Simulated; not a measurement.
## The substitutional impurity Ru_Al in AlN (P6_3mc) at charge 0

One charge state (0) of a substitutional impurity in AlN (P6_3mc), run in a cell of 72 host atoms with 1 Al taken out and 1 Ru put in.

Main program and level: unnamed code; plane-wave PAW DFT, r2SCAN; relaxation and single points of a defect supercell.

## 1. The structure

The cell holds 72 atoms: 35 Al, 36 N and 1 Ru. Cell: a = 9.320 Å, b = 9.320 Å, c = 9.956 Å, α = 90.0°, β = 90.0°, γ = 120.0°. It derives from AlN (space group P6_3mc). Nearest the centre at fractional (0.444, 0.556, 0.500): Ru34 at 0.00 Å, N11 at 1.89 Å, N43 at 1.89 Å, N35 at 1.89 Å, N40 at 1.90 Å, Al9 at 3.07 Å, Al13 at 3.07 Å, Al41 at 3.07 Å.

Structure file:

```xyz
72
Lattice="9.3196 0.0000 0.0000 -4.6598 8.0710 0.0000 0.0000 0.0000 9.9565" Properties=species:S:1:pos:R:3 pbc="T T T"
Al    1.5533    0.8968    2.4852
Al    0.0000    1.7936    4.9743
N     1.5533    0.8968    4.3848
N     0.0000    1.7936    1.8957
Al    1.5533    0.8968    7.4634
Al    0.0000    1.7936    9.9525
N     1.5533    0.8968    9.3631
N     0.0000    1.7936    6.8739
Al    0.0000    3.5871    2.4852
Al   -1.5533    4.4839    4.9743
N     0.0000    3.5871    4.3848
N    -1.5533    4.4839    1.8957
Al    0.0000    3.5871    7.4634
Al   -1.5533    4.4839    9.9525
N     0.0000    3.5871    9.3631
N    -1.5533    4.4839    6.8739
Al   -1.5533    6.2774    2.4852
Al   -3.1065    7.1742    4.9743
N    -1.5533    6.2774    4.3848
N    -3.1065    7.1742    1.8957
Al   -1.5533    6.2774    7.4634
Al   -3.1065    7.1742    9.9525
N    -1.5533    6.2774    9.3631
N    -3.1065    7.1742    6.8739
Al    4.6598    0.8968    2.4852
Al    3.1065    1.7936    4.9743
N     4.6598    0.8968    4.3848
N     3.1065    1.7936    1.8957
Al    4.6598    0.8968    7.4634
Al    3.1065    1.7936    9.9525
N     4.6598    0.8968    9.3631
N     3.1065    1.7936    6.8739
Al    3.1065    3.5871    2.4852
Ru    1.5533    4.4839    4.9743
N     3.1065    3.5871    4.3848
N     1.5533    4.4839    1.8957
Al    3.1065    3.5871    7.4634
Al    1.5533    4.4839    9.9525
N     3.1065    3.5871    9.3631
N     1.5533    4.4839    6.8739
Al    1.5533    6.2774    2.4852
Al    0.0000    7.1742    4.9743
N     1.5533    6.2774    4.3848
N     0.0000    7.1742    1.8957
Al    1.5533    6.2774    7.4634
Al    0.0000    7.1742    9.9525
N     1.5533    6.2774    9.3631
N     0.0000    7.1742    6.8739
Al    7.7663    0.8968    2.4852
Al    6.2130    1.7936    4.9743
N     7.7663    0.8968    4.3848
N     6.2130    1.7936    1.8957
Al    7.7663    0.8968    7.4634
Al    6.2130    1.7936    9.9525
N     7.7663    0.8968    9.3631
N     6.2130    1.7936    6.8739
Al    6.2130    3.5871    2.4852
Al    4.6598    4.4839    4.9743
N     6.2130    3.5871    4.3848
N     4.6598    4.4839    1.8957
Al    6.2130    3.5871    7.4634
Al    4.6598    4.4839    9.9525
N     6.2130    3.5871    9.3631
N     4.6598    4.4839    6.8739
Al    4.6598    6.2774    2.4852
Al    3.1065    7.1742    4.9743
N     4.6598    6.2774    4.3848
N     3.1065    7.1742    1.8957
Al    4.6598    6.2774    7.4634
Al    3.1065    7.1742    9.9525
N     4.6598    6.2774    9.3631
N     3.1065    7.1742    6.8739
```

Known beforehand: the electronic dielectric constant, (4.49, 4.49, 4.72), and the static one, (8.15, 8.15, 9.65), computed on the host (DFPT, PBEsol, on the r2SCAN cell), and a cell off the functional's own equilibrium shifts the ionic part.

The cell's shortest repeat is 9.3 Å.

The total moment is held at 3 μB.

## 2. Relaxing the atoms, r2SCAN

Random displacements of about 0.05 Å break the site symmetry at the start, so that the relaxation can reach a distorted minimum if there is one. Forces are taken at one point at (¼, ¼, ¼). The moment is locked at 3 μB to get this spin state; other moments, where tried, are runs of their own.

q0_M3.relax/input.yaml

```yaml
crystal:
  lattice:
    - [9.31956554, 9.0e-08, 0.0]
    - [-4.65978284, 8.07098046, 0.0]
    - [0.0, 0.0, 9.95647772]
  atoms:
    - { symbol: Al, position: [0.22222222, 0.11111111, 0.24960167] }
    - { symbol: Al, position: [0.11111111, 0.22222222, 0.49960167] }
    - { symbol: "N", position: [0.22222222, 0.11111111, 0.44039833] }
    - { symbol: "N", position: [0.11111111, 0.22222222, 0.19039833] }
    - { symbol: Al, position: [0.22222222, 0.11111111, 0.74960167] }
    - { symbol: Al, position: [0.11111111, 0.22222222, 0.99960167] }
    - { symbol: "N", position: [0.22222222, 0.11111111, 0.94039833] }
    - { symbol: "N", position: [0.11111111, 0.22222222, 0.69039833] }
    - { symbol: Al, position: [0.22222222, 0.44444444, 0.24960167] }
    - { symbol: Al, position: [0.11111111, 0.55555556, 0.49960167] }
    - { symbol: "N", position: [0.22222222, 0.44444444, 0.44039833] }
    - { symbol: "N", position: [0.11111111, 0.55555556, 0.19039833] }
    - { symbol: Al, position: [0.22222222, 0.44444444, 0.74960167] }
    - { symbol: Al, position: [0.11111111, 0.55555556, 0.99960167] }
    - { symbol: "N", position: [0.22222222, 0.44444444, 0.94039833] }
    - { symbol: "N", position: [0.11111111, 0.55555556, 0.69039833] }
    - { symbol: Al, position: [0.22222222, 0.77777778, 0.24960167] }
    - { symbol: Al, position: [0.11111111, 0.88888889, 0.49960167] }
    - { symbol: "N", position: [0.22222222, 0.77777778, 0.44039833] }
    - { symbol: "N", position: [0.11111111, 0.88888889, 0.19039833] }
    - { symbol: Al, position: [0.22222222, 0.77777778, 0.74960167] }
    - { symbol: Al, position: [0.11111111, 0.88888889, 0.99960167] }
    - { symbol: "N", position: [0.22222222, 0.77777778, 0.94039833] }
    - { symbol: "N", position: [0.11111111, 0.88888889, 0.69039833] }
    - { symbol: Al, position: [0.55555556, 0.11111111, 0.24960167] }
    - { symbol: Al, position: [0.44444444, 0.22222222, 0.49960167] }
    - { symbol: "N", position: [0.55555556, 0.11111111, 0.44039833] }
    - { symbol: "N", position: [0.44444444, 0.22222222, 0.19039833] }
    - { symbol: Al, position: [0.55555556, 0.11111111, 0.74960167] }
    - { symbol: Al, position: [0.44444444, 0.22222222, 0.99960167] }
    - { symbol: "N", position: [0.55555556, 0.11111111, 0.94039833] }
    - { symbol: "N", position: [0.44444444, 0.22222222, 0.69039833] }
    - { symbol: Al, position: [0.55555556, 0.44444444, 0.24960167] }
    - { symbol: Ru, position: [0.44444444, 0.55555556, 0.49960167], spin: 3.0 }
    - { symbol: "N", position: [0.55555556, 0.44444444, 0.44039833] }
    - { symbol: "N", position: [0.44444444, 0.55555556, 0.19039833] }
    - { symbol: Al, position: [0.55555556, 0.44444444, 0.74960167] }
    - { symbol: Al, position: [0.44444444, 0.55555556, 0.99960167] }
    - { symbol: "N", position: [0.55555556, 0.44444444, 0.94039833] }
    - { symbol: "N", position: [0.44444444, 0.55555556, 0.69039833] }
    - { symbol: Al, position: [0.55555556, 0.77777778, 0.24960167] }
    - { symbol: Al, position: [0.44444444, 0.88888889, 0.49960167] }
    - { symbol: "N", position: [0.55555556, 0.77777778, 0.44039833] }
    - { symbol: "N", position: [0.44444444, 0.88888889, 0.19039833] }
    - { symbol: Al, position: [0.55555556, 0.77777778, 0.74960167] }
    - { symbol: Al, position: [0.44444444, 0.88888889, 0.99960167] }
    - { symbol: "N", position: [0.55555556, 0.77777778, 0.94039833] }
    - { symbol: "N", position: [0.44444444, 0.88888889, 0.69039833] }
    - { symbol: Al, position: [0.88888889, 0.11111111, 0.24960167] }
    - { symbol: Al, position: [0.77777778, 0.22222222, 0.49960167] }
    - { symbol: "N", position: [0.88888889, 0.11111111, 0.44039833] }
    - { symbol: "N", position: [0.77777778, 0.22222222, 0.19039833] }
    - { symbol: Al, position: [0.88888889, 0.11111111, 0.74960167] }
    - { symbol: Al, position: [0.77777778, 0.22222222, 0.99960167] }
    - { symbol: "N", position: [0.88888889, 0.11111111, 0.94039833] }
    - { symbol: "N", position: [0.77777778, 0.22222222, 0.69039833] }
    - { symbol: Al, position: [0.88888889, 0.44444444, 0.24960167] }
    - { symbol: Al, position: [0.77777778, 0.55555556, 0.49960167] }
    - { symbol: "N", position: [0.88888889, 0.44444444, 0.44039833] }
    - { symbol: "N", position: [0.77777778, 0.55555556, 0.19039833] }
    - { symbol: Al, position: [0.88888889, 0.44444444, 0.74960167] }
    - { symbol: Al, position: [0.77777778, 0.55555556, 0.99960167] }
    - { symbol: "N", position: [0.88888889, 0.44444444, 0.94039833] }
    - { symbol: "N", position: [0.77777778, 0.55555556, 0.69039833] }
    - { symbol: Al, position: [0.88888889, 0.77777778, 0.24960167] }
    - { symbol: Al, position: [0.77777778, 0.88888889, 0.49960167] }
    - { symbol: "N", position: [0.88888889, 0.77777778, 0.44039833] }
    - { symbol: "N", position: [0.77777778, 0.88888889, 0.19039833] }
    - { symbol: Al, position: [0.88888889, 0.77777778, 0.74960167] }
    - { symbol: Al, position: [0.77777778, 0.88888889, 0.99960167] }
    - { symbol: "N", position: [0.88888889, 0.77777778, 0.94039833] }
    - { symbol: "N", position: [0.77777778, 0.88888889, 0.69039833] }
  host:
    repeats: [3, 3, 2]
    atoms:
      - { symbol: Al, position: [0.66666667, 0.33333333, 0.49920333] }
      - { symbol: Al, position: [0.33333333, 0.66666667, 0.99920333] }
      - { symbol: "N", position: [0.66666667, 0.33333333, 0.88079667] }
      - { symbol: "N", position: [0.33333333, 0.66666667, 0.38079667] }
basis:
  ecutwfc: 500
  xc_grid: 2
hamiltonian:
  xc: r2scan
  pseudopotentials: { kind: paw, paw: { folder: soft_1 } }
kpoints:
  mp_grid: { grid: [1, 1, 1], shift: [0.25, 0.25, 0.25] }
magnetization:
  spin_polarized: true
  initial_magnetization: 3
  spin_locking: { lock_magnetization: hard }
scf:
  occupations: { method: fixed }
  max_iter: 80
output:
  forces: true
  charged_corrections:
    epsilon: [4.49, 4.49, 4.72]
    static_epsilon: [8.15, 8.15, 9.65]
    defect_position: [0.444444, 0.555556, 0.499602]
relax:
  f_tol: 0.02
  max_steps: 80
  random_displacement: { amplitude: 0.05, seed: 1507 }
checkpoint:
  write: "../q0_M3.relax.run"
  compress: false
  write_wavefunctions: true
  write_every: 100000
```

On the command line:

```
dft run input.yaml --threads 4 --pin off --max-ram 15073MiB --backend cpu --events-out ev --progress --plain --runs-dir out
```

Numbers of over 12 decimals in the logs are rounded to 6 here.

What it wrote:

```text
[... repeated set-up lines and file paths are left out, and long positions are rounded to six places ...]
Warning: This run holds its total moment fixed (magnetization.spin_locking.lock_magnetization: hard) and mixes its density by anderson or broyden (scf.mixing.algorithm, typed or taken by auto). [...]
Engine: dft, aarch64-unknown-linux-gnu
Pseudopotentials: kind: paw
Pseudopotential: Al, paw, valence charge 3, recommended cutoff 500 eV (meta_gga), soft_1/Al.paw
Pseudopotential: N, paw, valence charge 5, recommended cutoff 500 eV (meta_gga), soft_1/N.paw
Pseudopotential: Ru, paw, valence charge 16, recommended cutoff 500 eV (meta_gga), soft_1/Ru.paw
Functional definition: r2SCAN
  parameter k0 = 0.174
  parameter k1 = 0.065
  parameter a1 = 4.9479
  exchange = r2scan_x(k0 = k0, k1 = k1, a1 = a1)
  correlation = r2scan_c
Crystal: 72 atoms, lattice volume = 748.907 Å³
Basis set: ecut = 500 eV, 18913 PW (Γ), exchange–correlation on 144×144×150 points (8 copies of the dense FFT grid, shifted against one another)
Bands: 224, of which v1, the nominal top of the filled ones, is band 151 counted from 1 (150 counted from 0)
Symmetry: 1 space group operations
k-points: 1
Non-local potential: Al, projectors of the file, l = 0: 2, l = 1: 2, l = 2: 1
Non-local potential: N, projectors of the file, l = 0: 2, l = 1: 2, l = 2: 1
Non-local potential: Ru, projectors of the file, l = 0: 3, l = 1: 2, l = 2: 2, l = 3: 1
PAW form: soft (Blöchl's): semilocal exchange-correlation on the pseudo side does not see the compensation charge
PAW frozen core: Al, regenerated for the run's functional (the file was generated under x = pbe(κ = 0.804, μ = 0.219515), c = pbe(β = 0.066725))
PAW frozen core: N, regenerated for the run's functional (the file was generated under x = pbe(κ = 0.804, μ = 0.219515), c = pbe(β = 0.066725))
PAW frozen core: Ru, regenerated for the run's functional (the file was generated under x = pbe(κ = 0.804, μ = 0.219515), c = pbe(β = 0.066725))
PAW one-centre angular grid: Al, 302 points (default); XC on 160 Gauss nodes
PAW one-centre angular grid: N, 302 points (default); XC on 160 Gauss nodes
PAW one-centre angular grid: Ru, 590 points (default); XC on 160 Gauss nodes
Initial density: superposition of atomic densities (chi_scale 0.1, normalization cell, long waves kept (reshape's long-wave potential 0.03 eV rms))
Starting moments: Σ|m| = 3 μB on 1 of 72 sites
Initial wavefunctions: pseudopotential atomic-orbital guess
Functional: x = r2scan, c = r2scan; τ floored in thin density (d = 2e-4 eV/Å³)
SCF iter   1: F=—  HF=-38802.621318 eV  |F-HF|=—  |Δ(HF+E_count)|=         —  Δρ=7.05e-2 (↑7.05e-2 ↓6.83e-2)  dr2=1.72e2  dr2_τ=5.00e0  dr2_m=1.05e0  M=3.000 μB ∫|m|=3.091 μB  β_m=1.20  ethr=3.10e-3  ⟨swp⟩=5.0  Hψ=1459  notcnv=0  defer=136
preconditioner: auto → Resta (q_TF=auto, 2.344 Å⁻¹)  ε∞=3.4  [insulator: Δε(μ)=0.020 eV  Ē_g=15.110 eV  n_scr=162 (ndim 8)  ℏωp=23.2 eV  f_vac=0.000  ε∞_Penn≈3.4]
spin=Collinear: Resta preconditioning applied to the charge; magnetization (m = ρ↑ − ρ↓) channel mixes plain (no charge-response kernel on spin).
SCF iter   2: F=—  HF=-38769.298374 eV  |F-HF|=—  |Δ(HF+E_count)|=    3.33e1  Δρ=3.53e-2 (↑3.53e-2 ↓3.49e-2)  dr2=4.47e1  dr2_τ=4.30e-1  dr2_m=1.57e-2  M=3.000 μB ∫|m|=3.117 μB  β_m=1.20  ethr=3.10e-3  ⟨swp⟩=3.0  Hψ=777  notcnv=0  defer=143  κ⁻¹=1.0e0(r=1)
SCF iter   3: F=—  HF=-38765.027553 eV  |F-HF|=—  |Δ(HF+E_count)|=    4.27e0  Δρ=1.83e-2 (↑1.79e-2 ↓1.83e-2)  dr2=6.44e0  dr2_τ=6.35e-2  dr2_m=2.04e-2  M=3.000 μB ∫|m|=3.125 μB  β_m=1.20  ethr=3.10e-3  ⟨swp⟩=2.0  Hψ=758  notcnv=0  defer=139  κ⁻¹=6.8e-2(r=2)
SCF iter   4: F=—  HF=-38765.663897 eV  |F-HF|=—  |Δ(HF+E_count)|=   6.36e-1  Δρ=1.18e-2 (↑1.18e-2 ↓1.18e-2)  dr2=2.11e0  dr2_τ=3.20e-2  dr2_m=4.70e-3  M=3.000 μB ∫|m|=3.115 μB  β_m=1.20  ethr=2.14e-3  ⟨swp⟩=2.0  Hψ=472  notcnv=0  defer=142  κ⁻¹=9.9e-3(r=3)
SCF iter   5: F=—  HF=-38765.872357 eV  |F-HF|=—  |Δ(HF+E_count)|=   2.08e-1  Δρ=4.50e-3 (↑4.34e-3 ↓4.50e-3)  dr2=2.95e-1  dr2_τ=6.04e-3  dr2_m=2.62e-3  M=3.000 μB ∫|m|=3.100 μB  β_m=1.20  ethr=7.02e-4  ⟨swp⟩=2.0  Hψ=318  notcnv=0  defer=141  κ⁻¹=1.9e-3(r=4)
SCF iter   6: F=—  HF=-38765.902732 eV  |F-HF|=—  |Δ(HF+E_count)|=   3.04e-2  Δρ=2.21e-3 (↑1.58e-3 ↓2.21e-3)  dr2=4.54e-2  dr2_τ=6.29e-4  dr2_m=1.54e-3  M=3.000 μB ∫|m|=3.092 μB  β_m=1.20  ethr=9.81e-5  ⟨swp⟩=2.5  Hψ=616  notcnv=0  defer=143  κ⁻¹=3.3e-4(r=5)
SCF iter   7: F=—  HF=-38765.904227 eV  |F-HF|=—  |Δ(HF+E_count)|=   1.49e-3  Δρ=1.67e-3 (↑1.27e-3 ↓1.67e-3)  dr2=2.58e-2  dr2_τ=2.68e-4  dr2_m=4.08e-4  M=3.000 μB ∫|m|=3.093 μB  β_m=1.20  ethr=1.51e-5  ⟨swp⟩=2.0  Hψ=769  notcnv=0  defer=143  κ⁻¹=5.6e-5(r=6)
SCF iter   8: F=—  HF=-38765.904453 eV  |F-HF|=—  |Δ(HF+E_count)|=   2.26e-4  Δρ=8.58e-4 (↑8.58e-4 ↓3.83e-4)  dr2=2.90e-3  dr2_τ=1.21e-4  dr2_m=1.03e-3  M=3.000 μB ∫|m|=3.096 μB  β_m=1.20  ethr=8.58e-6  ⟨swp⟩=3.0  Hψ=617  notcnv=0  defer=143  κ⁻¹=1.4e-5(r=7)
SCF iter   9: F=—  HF=-38765.908694 eV  |F-HF|=—  |Δ(HF+E_count)|=   4.24e-3  Δρ=7.19e-4 (↑5.69e-4 ↓7.19e-4)  dr2=3.17e-3  dr2_τ=1.26e-4  dr2_m=1.15e-3  M=3.000 μB ∫|m|=3.095 μB  β_m=1.20  ethr=9.64e-7  ⟨swp⟩=3.0  Hψ=615  notcnv=0  defer=143  κ⁻¹=6.1e-6(r=8)
[...]
relax step  12: F+E_penalty+E_count = -38769.42905639 eV  Δ(F+E_penalty+E_count) = -1.620e-3 eV  max|allowed force component| = 5.675e-2 eV/Å  Δτ_max = 0.0110 Å  (12 SCF iters, accepted)
relax step  13: F+E_penalty+E_count = -38769.42906943 eV  Δ(F+E_penalty+E_count) = -1.304e-5 eV  max|allowed force component| = 5.529e-2 eV/Å  Δτ_max = 0.0081 Å  (8 SCF iters, dr2 threshold 1.26e-6 eV, accepted)
relax step  14: F+E_penalty+E_count = -38769.42939055 eV  Δ(F+E_penalty+E_count) = -3.211e-4 eV  max|allowed force component| = 7.488e-3 eV/Å  Δτ_max = 0.0046 Å  (8 SCF iters, dr2 threshold 1.20e-6 eV, accepted)
[...]
relax step  15: F+E_penalty+E_count = -38769.42939059 eV  Δ(F+E_penalty+E_count) = -4.080e-8 eV  max|allowed force component| = 7.436e-3 eV/Å  Δτ_max = 0.0000 Å  (3 SCF iters, accepted)
NSCF: frozen V_eff on 1 k-points
the band table was solved once a step of the walk had ended and its energy, with any forces and stress, was formed, with the checks that follow a solve (2428 applications of the Hamiltonian). They found nothing against the state; [...]
iter 1 solved again at ethr=6.73e-12 eV; its pass at ethr=3.10e-3 eV (dr2=2.02e-8 eV) is discarded
SCF iter   1: F=—  HF=-38769.429391 eV  |F-HF|=—  |Δ(HF+E_count)|=         —  Δρ=1.52e-6 (↑1.52e-6 ↓1.15e-6)  dr2=2.03e-8  dr2_τ=8.45e-10  dr2_m=4.42e-9  M=3.000 μB ∫|m|=3.137 μB  β_m=1.20  ethr=6.73e-12  ⟨swp⟩=1.0  Hψ=1246  notcnv=0
SCF iter   2: F=-38769.429391 eV  HF=-38769.429391 eV  |F-HF|=9.84e-9  |Δ(HF+E_count)|=   2.84e-8  Δρ=1.42e-6 (↑8.39e-7 ↓1.42e-6)  dr2=1.41e-8  dr2_τ=5.22e-10  dr2_m=4.61e-9  M=3.000 μB ∫|m|=3.137 μB  ethr=6.73e-12  ⟨swp⟩=3.0  Hψ=1058  notcnv=0
SCF 16 converged in 2 iterations: F = -38769.429391 eV  dr2 = 1.41e-8
NSCF: frozen V_eff on 1 k-points
the band table was solved once a step of the walk had ended and its energy, with any forces and stress, was formed, with the checks that follow a solve (1590 applications of the Hamiltonian). They found nothing against the state; [...]
SCF converged after 2 iterations
Stability not checked: this state was not tested for a lower state beside it, because the mixer in use, unlike msr1, does not test its closes by its own steps (another_mixer; see scf.mixing.algorithm and scf.lower_state_search)
Magnetization: 3.0000 μB (152.0000 up, 149.0000 down)
Absolute magnetization: 3.1391 μB (∫|ρ↑−ρ↓|, with the PAW one-centre terms)
Spin contamination: 0.0177 ħ² per cell (⟨S²⟩ above its minimum at these occupations)
Per-site moments (μB) at R_I (Å): [(5.0286359136696476e-5, 0.777506), (0.00562847, 0.771732), (0.010306, 0.778495), [... 69 left out ...]
Free energy (F): -38769.429391 eV
Harris-Foulkes:  -38769.429391 eV  (|F-HF|=9.84e-9)
Internal energy: -38769.429391 eV  (E = F + TS)
E sigma→0 (E₀):  -38769.429391 eV
Fermi energy:    9.141451 (↑ 9.141451, ↓ 8.962216) eV
--- Per-component energies (eV) ---
  E_band       = 171.213623
  E_kinetic    = 6117.767289
  E_local      = -10437.947115  (includes V_loc(G=0)·N_el)
  E_nonlocal   = 1979.971303
  E_hartree    = 3949.498897
  E_xc         = -3594.068233
  E_vxc        = -4449.883123  (∫ρ·V_xc dr)
  E_paw        = -24826.455135  (= ΣΔE_a)
  E_vpaw       = -1179.714610  (= ΣTr[D̂ρ^β])
  E_aug_tail   = 0.001050  (compensation charges beyond the density's cutoff)
  E_vtau       = 242.020910  (kinetic-family band-sum trace: ∫τ·v_τ [+ j·A + Jᵃ·Aᵃ] dr)
  E_ewald      = -11954.718378
  E_core_change = -3.479069  (= ΣΔE_core)
  E_smearing   = -0.000000  (= −TS)
  E_closure    = 0.000000  (closes the sum)
  Σ components = -38769.429391   (vs F -38769.429391, Δ=0.00e0)
--- Forces (eV/Å), atoms counted from 1 ---
  atom   1  Al     0.00045901    -0.00086404    -0.00087094
  atom   2  Al     0.00243583    -0.00508883     0.00283412
  [... 6 atoms left out ...]
  atom   9  Al     0.00055429     0.00006383    -0.00347222
  [... 1 atom left out ...]
  atom  11  N      0.00738190     0.00350156    -0.00100330
  [... 1 atom left out ...]
  atom  13  Al     0.00373922     0.00132079    -0.00054839
  [... 20 atoms left out ...]
  atom  34  Ru     0.00416537    -0.00386742     0.00117157
  atom  35  N     -0.00745041     0.00303542     0.00461480
  [... 1 atom left out ...]
  atom  37  Al    -0.00227062     0.00197460    -0.00226548
  [... 2 atoms left out ...]
  atom  40  N     -0.00069340    -0.00034745    -0.00253633
  atom  41  Al     0.00192384    -0.00122508    -0.00240636
  [... 1 atom left out ...]
  atom  43  N      0.00549506    -0.00228099     0.00160756
  [... 1 atom left out ...]
  atom  45  Al     0.00143303    -0.00451456     0.00046645
  [... 27 atoms left out ...]
  max |Σ_I F_I| component: 2.83e-2 eV/Å
--- Band table (eV) ---
  k-point 0 ↑: bands = ["-67.0642", "-36.9265", "-36.3389", "-35.8687", [... 216 left out ...] "18.0539", "18.1457", "18.2312", "18.3122"]
  k-point 0 ↓: bands = ["-65.0620", "-34.5957", "-34.3983", "-33.7767", [... 216 left out ...] "18.0938", "18.1894", "18.2767", "18.4003"]
--- Relaxed structure (15 steps of the walk, 14 accepted, 0 SCFs on fresh bases) ---
  F+E_penalty+E_count = -38769.42939059 eV   max|allowed force component| = 7.436e-3 eV/Å
  atoms:
    - { symbol: Al, position: [0.222477, 0.112320, 0.249510] }
    - { symbol: Al, position: [0.108716, 0.221302, 0.500815] }
    [... 6 atoms left out ...]
    - { symbol: Al, position: [0.215947, 0.442784, 0.247288] }
    [... 1 atom left out ...]
    - { symbol: N, position: [0.196853, 0.437908, 0.436620] }
    [... 1 atom left out ...]
    - { symbol: Al, position: [0.219970, 0.442813, 0.750559] }
    [... 20 atoms left out ...]
    - { symbol: Ru, position: [0.436449, 0.538172, 0.487165] }
    - { symbol: N, position: [0.573282, 0.437095, 0.437411] }
    [... 1 atom left out ...]
    - { symbol: Al, position: [0.556100, 0.442732, 0.750969] }
    [... 2 atoms left out ...]
    - { symbol: N, position: [0.443052, 0.551942, 0.693616] }
    - { symbol: Al, position: [0.557498, 0.782517, 0.249930] }
    [... 1 atom left out ...]
    - { symbol: N, position: [0.564571, 0.798145, 0.435562] }
    [... 1 atom left out ...]
    - { symbol: Al, position: [0.555214, 0.777281, 0.747934] }
    [... 27 atoms left out ...]
```

Run time: 8.7 min. Hardware: 4 threads of Arm Neoverse V1, shared host; peak memory 2.8 GiB.

[end of part 1 of 2]

[Logs are printed without paths, hosts, clocks, repeated set-up lines and the standing remarks that a program may print on its own settings, such as how far it seeks lower states.]

[Hosts, paths, dates, database ids (printed as entryN), source tags and the programs' standing remarks are cut or masked in the printed files.]

[A defect's name tells the site on which it was built; relaxed atoms can leave that site.]

[For some hosts the program warned that the k-mesh of the response run may be too coarse for force constants and the static dielectric constant; such warnings are not shown here.]
